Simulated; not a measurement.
# V_O-Pb_Li in Li2O (Fm-3m), charge +1

One charge state (+1) of a complex in Li2O (Fm-3m), run in a cell of 81 host atoms with 1 site emptied and Pb put on another atom's site.

Calculated with an electronic-structure code; plane-wave PAW DFT, PBEsol; relaxation and single points of a defect supercell at fixed charge in a uniform background.

**1. The structure**

The cell holds 80 atoms: 53 Li, 26 O and 1 Pb. Its edges and angles: a = 9.712 Å, b = 9.712 Å, c = 9.712 Å, α = 60.0°, β = 60.0°, γ = 60.0°. It derives from Li2O (space group Fm-3m). Nearest the centre at fractional (0.625, 0.292, 0.625): Pb31 at 0.99 Å, Li62 at 1.90 Å, Li68 at 1.90 Å, Li44 at 1.90 Å, Li58 at 2.49 Å, O63 at 2.49 Å, Li40 at 2.49 Å, O45 at 2.49 Å. The cell carries charge +1.

Known beforehand: the electronic dielectric constant, 2.94, and the static one, 7.44, from a response run on this crystal (DFPT, PBEsol) at that run's own cell.

The cell's shortest repeat is 9.7 Å.

The total moment is held at 2 μB.

**2. Relaxation, PBEsol**

Each atom starts 0.05 Å or so off its site in a random direction: a symmetric start keeps its symmetry, and would miss off-centre moves and Jahn–Teller distortions. Forces are taken at one point at (¼, ¼, ¼). The cell holds 1 electron fewer than the neutral one, with a uniform background that keeps it neutral on the whole. The moment is locked at 2 μB to get this spin state; other moments, where tried, are runs of their own.

File qp1_M2.relax/input.yaml:

```yaml
crystal:
  lattice:
    - [0.0, 6.86718926, 6.86718926]
    - [6.86718926, 0.0, 6.86718926]
    - [6.86718926, 6.86718926, 0.0]
  atoms:
    - { symbol: Li, position: [0.25, 0.25, 0.25] }
    - { symbol: Li, position: [0.08333333, 0.08333333, 0.08333333] }
    - { symbol: O, position: [0.0, 0.0, 0.0] }
    - { symbol: Li, position: [0.25, 0.25, 0.58333333] }
    - { symbol: Li, position: [0.08333333, 0.08333333, 0.41666667] }
    - { symbol: O, position: [0.0, 0.0, 0.33333333] }
    - { symbol: Li, position: [0.25, 0.25, 0.91666667] }
    - { symbol: Li, position: [0.08333333, 0.08333333, 0.75] }
    - { symbol: O, position: [0.0, 0.0, 0.66666667] }
    - { symbol: Li, position: [0.25, 0.58333333, 0.25] }
    - { symbol: Li, position: [0.08333333, 0.41666667, 0.08333333] }
    - { symbol: O, position: [0.0, 0.33333333, 0.0] }
    - { symbol: Li, position: [0.25, 0.58333333, 0.58333333] }
    - { symbol: Li, position: [0.08333333, 0.41666667, 0.41666667] }
    - { symbol: O, position: [0.0, 0.33333333, 0.33333333] }
    - { symbol: Li, position: [0.25, 0.58333333, 0.91666667] }
    - { symbol: Li, position: [0.08333333, 0.41666667, 0.75] }
    - { symbol: O, position: [0.0, 0.33333333, 0.66666667] }
    - { symbol: Li, position: [0.25, 0.91666667, 0.25] }
    - { symbol: Li, position: [0.08333333, 0.75, 0.08333333] }
    - { symbol: O, position: [0.0, 0.66666667, 0.0] }
    - { symbol: Li, position: [0.25, 0.91666667, 0.58333333] }
    - { symbol: Li, position: [0.08333333, 0.75, 0.41666667] }
    - { symbol: O, position: [0.0, 0.66666667, 0.33333333] }
    - { symbol: Li, position: [0.25, 0.91666667, 0.91666667] }
    - { symbol: Li, position: [0.08333333, 0.75, 0.75] }
    - { symbol: O, position: [0.0, 0.66666667, 0.66666667] }
    - { symbol: Li, position: [0.58333333, 0.25, 0.25] }
    - { symbol: Li, position: [0.41666667, 0.08333333, 0.08333333] }
    - { symbol: O, position: [0.33333333, 0.0, 0.0] }
    - { symbol: Pb, position: [0.58333333, 0.25, 0.58333333] }
    - { symbol: Li, position: [0.41666667, 0.08333333, 0.41666667] }
    - { symbol: O, position: [0.33333333, 0.0, 0.33333333] }
    - { symbol: Li, position: [0.58333333, 0.25, 0.91666667] }
    - { symbol: Li, position: [0.41666667, 0.08333333, 0.75] }
    - { symbol: O, position: [0.33333333, 0.0, 0.66666667] }
    - { symbol: Li, position: [0.58333333, 0.58333333, 0.25] }
    - { symbol: Li, position: [0.41666667, 0.41666667, 0.08333333] }
    - { symbol: O, position: [0.33333333, 0.33333333, 0.0] }
    - { symbol: Li, position: [0.58333333, 0.58333333, 0.58333333] }
    - { symbol: Li, position: [0.41666667, 0.41666667, 0.41666667] }
    - { symbol: O, position: [0.33333333, 0.33333333, 0.33333333] }
    - { symbol: Li, position: [0.58333333, 0.58333333, 0.91666667] }
    - { symbol: Li, position: [0.41666667, 0.41666667, 0.75] }
    - { symbol: O, position: [0.33333333, 0.33333333, 0.66666667] }
    - { symbol: Li, position: [0.58333333, 0.91666667, 0.25] }
    - { symbol: Li, position: [0.41666667, 0.75, 0.08333333] }
    - { symbol: O, position: [0.33333333, 0.66666667, 0.0] }
    - { symbol: Li, position: [0.58333333, 0.91666667, 0.58333333] }
    - { symbol: Li, position: [0.41666667, 0.75, 0.41666667] }
    - { symbol: O, position: [0.33333333, 0.66666667, 0.33333333] }
    - { symbol: Li, position: [0.58333333, 0.91666667, 0.91666667] }
    - { symbol: Li, position: [0.41666667, 0.75, 0.75] }
    - { symbol: O, position: [0.33333333, 0.66666667, 0.66666667] }
    - { symbol: Li, position: [0.91666667, 0.25, 0.25] }
    - { symbol: Li, position: [0.75, 0.08333333, 0.08333333] }
    - { symbol: O, position: [0.66666667, 0.0, 0.0] }
    - { symbol: Li, position: [0.91666667, 0.25, 0.58333333] }
    - { symbol: Li, position: [0.75, 0.08333333, 0.41666667] }
    - { symbol: O, position: [0.66666667, 0.0, 0.33333333] }
    - { symbol: Li, position: [0.91666667, 0.25, 0.91666667] }
    - { symbol: Li, position: [0.75, 0.08333333, 0.75] }
    - { symbol: O, position: [0.66666667, 0.0, 0.66666667] }
    - { symbol: Li, position: [0.91666667, 0.58333333, 0.25] }
    - { symbol: Li, position: [0.75, 0.41666667, 0.08333333] }
    - { symbol: O, position: [0.66666667, 0.33333333, 0.0] }
    - { symbol: Li, position: [0.91666667, 0.58333333, 0.58333333] }
    - { symbol: Li, position: [0.75, 0.41666667, 0.41666667] }
    - { symbol: O, position: [0.66666667, 0.33333333, 0.33333333] }
    - { symbol: Li, position: [0.91666667, 0.58333333, 0.91666667] }
    - { symbol: Li, position: [0.75, 0.41666667, 0.75] }
    - { symbol: Li, position: [0.91666667, 0.91666667, 0.25] }
    - { symbol: Li, position: [0.75, 0.75, 0.08333333] }
    - { symbol: O, position: [0.66666667, 0.66666667, 0.0] }
    - { symbol: Li, position: [0.91666667, 0.91666667, 0.58333333] }
    - { symbol: Li, position: [0.75, 0.75, 0.41666667] }
    - { symbol: O, position: [0.66666667, 0.66666667, 0.33333333] }
    - { symbol: Li, position: [0.91666667, 0.91666667, 0.91666667] }
    - { symbol: Li, position: [0.75, 0.75, 0.75] }
    - { symbol: O, position: [0.66666667, 0.66666667, 0.66666667] }
  host:
    repeats: [3, 3, 3]
    atoms:
      - { symbol: Li, position: [0.75, 0.75, 0.75] }
      - { symbol: Li, position: [0.25, 0.25, 0.25] }
      - { symbol: O, position: [0.0, 0.0, 0.0] }
total_charge: 1
basis:
  ecutwfc: 420
  xc_grid: 2
hamiltonian:
  xc: pbesol
  pseudopotentials: { kind: paw, paw: { folder: soft_1 }, xc_functional: pbe }
kpoints:
  mp_grid: { grid: [1, 1, 1], shift: [0.25, 0.25, 0.25] }
magnetization:
  spin_polarized: true
  initial_magnetization: 2
  spin_locking: { lock_magnetization: hard }
scf:
  occupations: { method: fixed }
  max_iter: 60
output:
  forces: true
  charged_corrections:
    epsilon: 2.94
    static_epsilon: 7.44
    defect_position: [0.625, 0.291667, 0.625]
relax:
  f_tol: 0.02
  max_steps: 80
  random_displacement: { amplitude: 0.05, seed: 6909 }
checkpoint:
  write: "../qp1_M2.relax.run"
  compress: false
  write_wavefunctions: true
  write_every: 100000
```

Command:

```sh
dft run input.yaml --threads 4 --pin off --max-ram 7536MiB --backend cpu --events-out ev --progress --plain --runs-dir out
```

Numbers of over 12 decimals in the logs are rounded to 6 here.

Log:

```text
[... repeated set-up lines and file paths are left out, and long positions are rounded to six places ...]
Engine: dft, aarch64-unknown-linux-gnu
Pseudopotentials: kind: paw
Pseudopotential: Li, paw, valence charge 3, recommended cutoff 420 eV (normal), soft_1/Li.paw
Pseudopotential: O, paw, valence charge 6, recommended cutoff 420 eV (normal), soft_1/O.paw
Pseudopotential: Pb, paw, valence charge 14, recommended cutoff 420 eV (normal), soft_1/Pb.paw
Functional definition: PBEsol
  exchange = pbesol_x
  correlation = pbesol_c
Crystal: 80 atoms, lattice volume = 647.690 Å³
Basis set: ecut = 420 eV, 12627 PW (Γ), exchange–correlation on 144×144×144 points (8 copies of the dense FFT grid, shifted against one another)
Bands: 245, of which v1, the nominal top of the filled ones, is band 164 counted from 1 (163 counted from 0)
Symmetry: 1 space group operations
k-points: 1
Non-local potential: Li, projectors of the file, l = 0: 3, l = 1: 2, l = 2: 1
Non-local potential: O, projectors of the file, l = 0: 2, l = 1: 2, l = 2: 1
Non-local potential: Pb, projectors of the file, l = 0: 2, l = 1: 2, l = 2: 2, l = 3: 1
PAW form: soft (Blöchl's): semilocal exchange-correlation on the pseudo side does not see the compensation charge
PAW frozen core: O, regenerated for the run's functional, and the local potential with it (the file was generated under x = pbe(κ = 0.804, μ = 0.219515), c = pbe(β = 0.066725))
PAW frozen core: Pb, regenerated for the run's functional, and the local potential with it (the file was generated under x = pbe(κ = 0.804, μ = 0.219515), c = pbe(β = 0.066725))
PAW one-centre angular grid: Li, 110 points (default); XC on 64 Gauss nodes
PAW one-centre angular grid: O, 110 points (default); XC on 64 Gauss nodes
PAW one-centre angular grid: Pb, 590 points (default); XC on 64 Gauss nodes
Initial density: superposition of atomic densities (chi_scale 0.1, normalization cell, long waves kept (reshape's long-wave potential 0.14 eV rms))
Starting moments: Σ|m| = 2 μB on 80 of 80 sites
Initial wavefunctions: pseudopotential atomic-orbital guess
Functional: x = pbesol(κ = 0.804, μ = 0.123457), c = pbesol(β = 0.046)
SCF iter   1: F=—  HF=-37171.252918 eV  |F-HF|=—  |Δ(HF+E_count)|=         —  Δρ=2.89e-2 (↑2.35e-2 ↓2.89e-2)  dr2=1.59e1  dr2_m=1.84e-1  M=2.000 μB ∫|m|=2.015 μB  β_m=0.30  ethr=3.10e-3  ⟨swp⟩=5.0  Hψ=1558  notcnv=0  defer=152
preconditioner: auto → Resta (q_TF=auto, 2.436 Å⁻¹)  ε∞=2.9  [insulator: Δε(μ)=0.171 eV  Ē_g=15.486 eV  n_scr=168 (ndim 8)  ℏωp=21.4 eV  f_vac=0.000  ε∞_Penn≈2.9]
spin=Collinear: Resta preconditioning applied to the charge; magnetization (m = ρ↑ − ρ↓) channel mixes plain (no charge-response kernel on spin).
SCF iter   2: F=—  HF=-37170.246652 eV  |F-HF|=—  |Δ(HF+E_count)|=    1.01e0  Δρ=2.10e-2 (↑1.74e-2 ↓2.10e-2)  dr2=7.48e0  dr2_m=1.00e-1  M=2.000 μB ∫|m|=2.018 μB  β_m=0.63  ethr=3.10e-3  ⟨swp⟩=3.0  Hψ=521  notcnv=0  defer=154
SCF iter   3: F=—  HF=-37171.538766 eV  |F-HF|=—  |Δ(HF+E_count)|=    1.29e0  Δρ=8.05e-3 (↑8.05e-3 ↓7.92e-3)  dr2=1.38e0  dr2_m=1.97e-2  M=2.000 μB ∫|m|=2.063 μB  β_m=0.60  ethr=2.28e-3  ⟨swp⟩=3.5  Hψ=659  notcnv=0  defer=156
SCF iter   4: F=—  HF=-37171.394970 eV  |F-HF|=—  |Δ(HF+E_count)|=   1.44e-1  Δρ=2.33e-3 (↑2.33e-3 ↓1.83e-3)  dr2=1.24e-1  dr2_m=3.02e-3  M=2.000 μB ∫|m|=2.075 μB  β_m=0.66  ethr=4.20e-4  ⟨swp⟩=3.5  Hψ=654  notcnv=0  defer=158
SCF iter   5: F=—  HF=-37171.410560 eV  |F-HF|=—  |Δ(HF+E_count)|=   1.56e-2  Δρ=7.43e-4 (↑7.43e-4 ↓7.00e-4)  dr2=1.29e-2  dr2_m=4.51e-4  M=2.000 μB ∫|m|=2.075 μB  β_m=0.68  ethr=3.78e-5  ⟨swp⟩=3.5  Hψ=732  notcnv=0  defer=158
SCF iter   6: F=—  HF=-37171.414395 eV  |F-HF|=—  |Δ(HF+E_count)|=   3.84e-3  Δρ=3.98e-4 (↑3.98e-4 ↓3.74e-4)  dr2=3.17e-3  dr2_m=1.14e-4  M=2.000 μB ∫|m|=2.077 μB  β_m=0.73  ethr=3.95e-6  ⟨swp⟩=2.5  Hψ=562  notcnv=0  defer=158
SCF iter   7: F=—  HF=-37171.416383 eV  |F-HF|=—  |Δ(HF+E_count)|=   1.99e-3  Δρ=1.82e-4 (↑1.78e-4 ↓1.82e-4)  dr2=7.07e-4  dr2_m=9.24e-6  M=2.000 μB ∫|m|=2.076 μB  β_m=0.65  ethr=9.65e-7  ⟨swp⟩=2.5  Hψ=638  notcnv=0  defer=158
SCF iter   8: F=—  HF=-37171.416476 eV  |F-HF|=—  |Δ(HF+E_count)|=   9.30e-5  Δρ=6.13e-5 (↑6.13e-5 ↓3.69e-5)  dr2=5.02e-5  dr2_m=4.89e-6  M=2.000 μB ∫|m|=2.075 μB  β_m=0.68  ethr=2.15e-7  ⟨swp⟩=3.0  Hψ=718  notcnv=0  defer=158
SCF iter   9: F=—  HF=-37171.416505 eV  |F-HF|=—  |Δ(HF+E_count)|=   2.94e-5  Δρ=2.71e-5 (↑2.71e-5 ↓1.27e-5)  dr2=1.16e-5  dr2_m=1.08e-6  M=2.000 μB ∫|m|=2.075 μB  β_m=0.82  ethr=3.05e-9  ⟨swp⟩=5.0  Hψ=1210  notcnv=0
SCF iter  10: F=—  HF=-37171.416508 eV  |F-HF|=—  |Δ(HF+E_count)|=   3.38e-6  Δρ=1.22e-5 (↑1.22e-5 ↓1.04e-5)  dr2=2.83e-6  dr2_m=6.60e-8  M=2.000 μB ∫|m|=2.075 μB  β_m=0.69  ethr=3.05e-9  ⟨swp⟩=4.0  Hψ=1208  notcnv=0
SCF iter  11: F=-37171.416508 eV  HF=-37171.416508 eV  |F-HF|=1.42e-9  |Δ(HF+E_count)|=   3.85e-7  Δρ=1.86e-6 (↑1.86e-6 ↓1.41e-6)  dr2=4.93e-8  dr2_m=4.23e-9  M=2.000 μB ∫|m|=2.075 μB  ethr=8.63e-10  ⟨swp⟩=3.0  Hψ=1013  notcnv=0
SCF 1 converged in 11 iterations: F = -37171.416508 eV  dr2 = 4.93e-8
  greatest PAW one-centre occupation: 1.000 electrons in one spin orbital (limit 2), on the Li atom at site 34 (counted from 0), in its partial waves of l = 0
relax step   1: F+E_penalty+E_count = -37171.41650798 eV  Δ(F+E_penalty+E_count) = +0.000e0 eV  max|allowed force component| = 3.973e0 eV/Å  Δτ_max = 0.0000 Å  (11 SCF iters, dr2 threshold 1.00e-5 eV, accepted)
[... the SCF cycles and remarks between the steps are left out from here to the last step ...]
relax step   2: F+E_penalty+E_count = -37175.18149479 eV  Δ(F+E_penalty+E_count) = -3.765e0 eV  max|allowed force component| = 2.764e0 eV/Å  Δτ_max = 0.1801 Å  (8 SCF iters, dr2 threshold 1.00e-4 eV, accepted)
relax step   3: F+E_penalty+E_count = -37176.37110287 eV  Δ(F+E_penalty+E_count) = -1.190e0 eV  max|allowed force component| = 9.641e-1 eV/Å  Δτ_max = 0.1987 Å  (7 SCF iters, dr2 threshold 1.00e-4 eV, accepted)
relax step   4: F+E_penalty+E_count = -37176.96431050 eV  Δ(F+E_penalty+E_count) = -5.932e-1 eV  max|allowed force component| = 3.545e-1 eV/Å  Δτ_max = 0.1946 Å  (7 SCF iters, dr2 threshold 1.00e-4 eV, accepted)
relax step   5: F+E_penalty+E_count = -37177.21436838 eV  Δ(F+E_penalty+E_count) = -2.501e-1 eV  max|allowed force component| = 3.885e-1 eV/Å  Δτ_max = 0.2000 Å  (7 SCF iters, dr2 threshold 1.53e-5 eV, accepted)
relax step   6: F+E_penalty+E_count = -37177.14925017 eV  Δ(F+E_penalty+E_count) = +6.512e-2 eV  max|allowed force component| = 6.982e-1 eV/Å  Δτ_max = 0.2000 Å  (8 SCF iters, dr2 threshold 2.04e-5 eV, rejected (line search))
relax step   7: F+E_penalty+E_count = -37177.25796493 eV  Δ(F+E_penalty+E_count) = -4.360e-2 eV  max|allowed force component| = 3.709e-2 eV/Å  Δτ_max = 0.0606 Å  (10 SCF iters, accepted)
relax step   8: F+E_penalty+E_count = -37177.26054918 eV  Δ(F+E_penalty+E_count) = -2.584e-3 eV  max|allowed force component| = 3.236e-2 eV/Å  Δτ_max = 0.0176 Å  (8 SCF iters, accepted)
relax step   9: F+E_penalty+E_count = -37177.26004461 eV  Δ(F+E_penalty+E_count) = +5.046e-4 eV  max|allowed force component| = 5.269e-2 eV/Å  Δτ_max = 0.0187 Å  (8 SCF iters, rejected (line search))
SCF iter   1: F=—  HF=-37177.260313 eV  |F-HF|=—  |Δ(HF+E_count)|=         —  Δρ=3.02e-4 (↑2.75e-4 ↓3.02e-4)  dr2=1.23e-3  dr2_m=4.91e-5  M=2.000 μB ∫|m|=2.062 μB  β_m=0.30  ethr=4.27e-6  ⟨swp⟩=5.0  Hψ=844  notcnv=0  defer=158
SCF iter   2: F=—  HF=-37177.260408 eV  |F-HF|=—  |Δ(HF+E_count)|=   9.46e-5  Δρ=2.12e-4 (↑1.88e-4 ↓2.12e-4)  dr2=5.56e-4  dr2_m=2.52e-5  M=2.000 μB ∫|m|=2.062 μB  β_m=0.58  ethr=3.74e-7  ⟨swp⟩=1.0  Hψ=506  notcnv=0  defer=158
SCF iter   3: F=—  HF=-37177.260560 eV  |F-HF|=—  |Δ(HF+E_count)|=   1.52e-4  Δρ=6.38e-5 (↑5.76e-5 ↓6.38e-5)  dr2=8.13e-5  dr2_m=1.12e-6  M=2.000 μB ∫|m|=2.062 μB  β_m=0.54  ethr=1.69e-7  ⟨swp⟩=2.0  Hψ=666  notcnv=0  defer=151
SCF iter   4: F=—  HF=-37177.261222 eV  |F-HF|=—  |Δ(HF+E_count)|=   6.62e-4  Δρ=1.20e-5 (↑1.20e-5 ↓1.11e-5)  dr2=2.64e-6  dr2_m=8.84e-8  M=2.000 μB ∫|m|=2.062 μB  β_m=0.68  ethr=2.48e-8  ⟨swp⟩=2.0  Hψ=616  notcnv=0  defer=148
SCF iter   5: F=—  HF=-37177.261223 eV  |F-HF|=—  |Δ(HF+E_count)|=   5.04e-7  Δρ=7.00e-6 (↑6.65e-6 ↓7.00e-6)  dr2=9.87e-7  dr2_m=8.47e-9  M=2.000 μB ∫|m|=2.062 μB  β_m=0.62  ethr=8.04e-10  ⟨swp⟩=2.0  Hψ=564  notcnv=0  defer=148
iter 6 did not close the SCF: its close was put off for a magnetic moment that had not settled (scf_convergence_deferred on its scf_iter line)
SCF iter   6: F=-37177.261222 eV  HF=-37177.261222 eV  |F-HF|=1.49e-8  |Δ(HF+E_count)|=   9.83e-8  Δρ=2.09e-6 (↑2.09e-6 ↓1.75e-6)  dr2=7.95e-8  dr2_m=2.27e-9  M=2.000 μB ∫|m|=2.062 μB  β_m=0.67  ethr=3.05e-11  ⟨swp⟩=2.5  Hψ=1388  notcnv=0
SCF iter   7: F=-37177.261222 eV  HF=-37177.261223 eV  |F-HF|=1.29e-8  |Δ(HF+E_count)|=   2.00e-8  Δρ=1.05e-6 (↑9.74e-7 ↓1.05e-6)  dr2=2.24e-8  dr2_m=3.11e-10  M=2.000 μB ∫|m|=2.062 μB  ethr=2.42e-11  ⟨swp⟩=2.0  Hψ=1086  notcnv=0
SCF 10 converged in 7 iterations: F = -37177.261222 eV  dr2 = 2.24e-8
relax step  10: F+E_penalty+E_count = -37177.26122250 eV  Δ(F+E_penalty+E_count) = -6.733e-4 eV  max|allowed force component| = 7.655e-3 eV/Å  Δτ_max = 0.0091 Å  (7 SCF iters, accepted)
NSCF: frozen V_eff on 1 k-points
the band table was solved once a step of the walk had ended and its energy, with any forces and stress, was formed, with the checks that follow a solve (2387 applications of the Hamiltonian). They found nothing against the state; [...]
SCF converged after 7 iterations
Stability checked in part: among states of this total moment the steps that led to this state did not find it unstable. No probe was made; neither looks for a lower state of another moment (fixed_total_moment; see scf.lower_state_search)
Magnetization: 2.0000 μB (165.0000 up, 163.0000 down)
Absolute magnetization: 2.0681 μB (∫|ρ↑−ρ↓|, with the PAW one-centre terms)
Spin contamination: 0.0037 ħ² per cell (⟨S²⟩ above its minimum at these occupations)
Per-site moments (μB) at R_I (Å): [(0.000275337, 0.805851), (0.000146486, 0.794613), (0.000583535, 0.787431), [... 77 left out ...]
Free energy (F): -37177.261222 eV
Harris-Foulkes:  -37177.261223 eV  (|F-HF|=1.29e-8)
Internal energy: -37177.261222 eV  (E = F + TS)
E sigma→0 (E₀):  -37177.261222 eV
Fermi energy:    6.289092 (↑ 6.289092, ↓ 3.312802) eV
--- Per-component energies (eV) ---
  E_band       = -4489.428190
  E_kinetic    = 5642.011952
  E_local      = -16022.029443  (includes V_loc(G=0)·N_el)
  E_nonlocal   = 664.273289
  E_hartree    = 5340.229388
  E_xc         = -2563.372092
  E_vxc        = -3175.692844  (∫ρ·V_xc dr)
  E_paw        = -15529.318707  (= ΣΔE_a)
  E_vpaw       = -2278.482829  (= ΣTr[D̂ρ^β])
  E_aug_tail   = 0.035188  (compensation charges beyond the density's cutoff)
  E_ewald      = -14710.070454
  E_core_change = 0.979656  (= ΣΔE_core)
  E_smearing   = -0.000000  (= −TS)
  E_closure    = 0.000000  (closes the sum)
  E_deformation_potential = 18.112624  (in the stress; not in F)
  Σ components = -37177.261222   (vs F -37177.261222, Δ=0.00e0)
--- Forces (eV/Å), atoms counted from 1 ---
  atom   1  Li    -0.00076080     0.00036347    -0.00003895
  atom   2  Li     0.00034826    -0.00131973    -0.00023876
  [... 28 atoms left out ...]
  atom  31  Pb     0.00765490    -0.00370170     0.00526448
  [... 2 atoms left out ...]
  atom  34  Li    -0.00021095    -0.00134354     0.00069072
  [... 5 atoms left out ...]
  atom  40  Li    -0.00106843    -0.00069138    -0.00100302
  [... 3 atoms left out ...]
  atom  44  Li    -0.00091858    -0.00154678    -0.00122761
  atom  45  O      0.00366541     0.00201520    -0.00408665
  [... 12 atoms left out ...]
  atom  58  Li     0.00075994    -0.00150273     0.00059535
  [... 3 atoms left out ...]
  atom  62  Li     0.00479202    -0.00124937     0.00403342
  atom  63  O     -0.00279862     0.00690524    -0.00454529
  [... 4 atoms left out ...]
  atom  68  Li     0.00121571     0.00088036    -0.00468479
  atom  69  O     -0.00664085     0.00086166     0.00390164
  [... 11 atoms left out ...]
  max |Σ_I F_I| component: 4.97e-5 eV/Å
--- Charged-cell corrections in eV (Makov–Payne, q = +1.000 e, ε = 7.440) ---
  F (periodic)     = -37177.261222  (uncorrected; the corrections below are reported, never added to it)
  E_corr1          = +0.323047  (monopole, q²α_M/2εL)
  F Makov-Payne    = -37176.938175  (F + E_corr1; no measured alignment; for a localised charge, not one spread in a band: unchecked)
  no potential alignment in this run, which stands beside a crystal: run the host's input off dft write-host-input, and read the two finished runs by dft place-levels (neither reads a slab, a wire or a sheet, whose cell leaves a vacuum)
--- Band table (eV) ---
  k-point 0 ↑: bands = ["-39.1076", "-39.0996", "-39.0106", "-38.8970", [... 237 left out ...] "16.5757", "16.6104", "16.6308", "16.6546"]
  k-point 0 ↓: bands = ["-39.1013", "-39.0929", "-39.0032", "-38.8788", [... 237 left out ...] "16.6174", "16.6510", "16.6687", "16.6981"]
--- Relaxed structure (10 steps of the walk, 8 accepted, 0 SCFs on fresh bases) ---
  F+E_penalty+E_count = -37177.26122250 eV   max|allowed force component| = 7.655e-3 eV/Å
  atoms:
    - { symbol: Li, position: [0.252606, 0.245911, 0.251908] }
    - { symbol: Li, position: [0.084353, 0.076824, 0.083618] }
    [... 28 atoms left out ...]
    - { symbol: Pb, position: [0.601948, 0.300842, 0.600444] }
    [... 2 atoms left out ...]
    - { symbol: Li, position: [0.578211, 0.241009, 0.932953] }
    [... 5 atoms left out ...]
    - { symbol: Li, position: [0.573378, 0.605963, 0.572692] }
    [... 3 atoms left out ...]
    - { symbol: Li, position: [0.337920, 0.452400, 0.782208] }
    - { symbol: O, position: [0.310576, 0.337886, 0.682044] }
    [... 12 atoms left out ...]
    - { symbol: Li, position: [0.933687, 0.240930, 0.577480] }
    [... 3 atoms left out ...]
    - { symbol: Li, position: [0.770868, 0.027369, 0.770023] }
    - { symbol: O, position: [0.675580, -0.030220, 0.675073] }
    [... 4 atoms left out ...]
    - { symbol: Li, position: [0.783391, 0.452778, 0.336082] }
    - { symbol: O, position: [0.682766, 0.338176, 0.309707] }
    [... 11 atoms left out ...]
```

Elapsed: 2.3 min, on 4 threads of Arm Neoverse V2, shared host; peak memory 2.1 GiB; 8.9 min of CPU time.

(Continued in part 2 of 2.)

[Logs are printed without paths, hosts, clocks, repeated set-up lines and the standing remarks that a program may print on its own settings, such as how far it seeks lower states.]

[Hosts, paths, dates, database ids (printed as entryN), source tags and the programs' standing remarks are cut or masked in the printed files.]

[A defect's name tells the site on which it was built; relaxed atoms can leave that site.]

[For some hosts the program warned that the k-mesh of the response run may be too coarse for force constants and the static dielectric constant; such warnings are not shown here.]
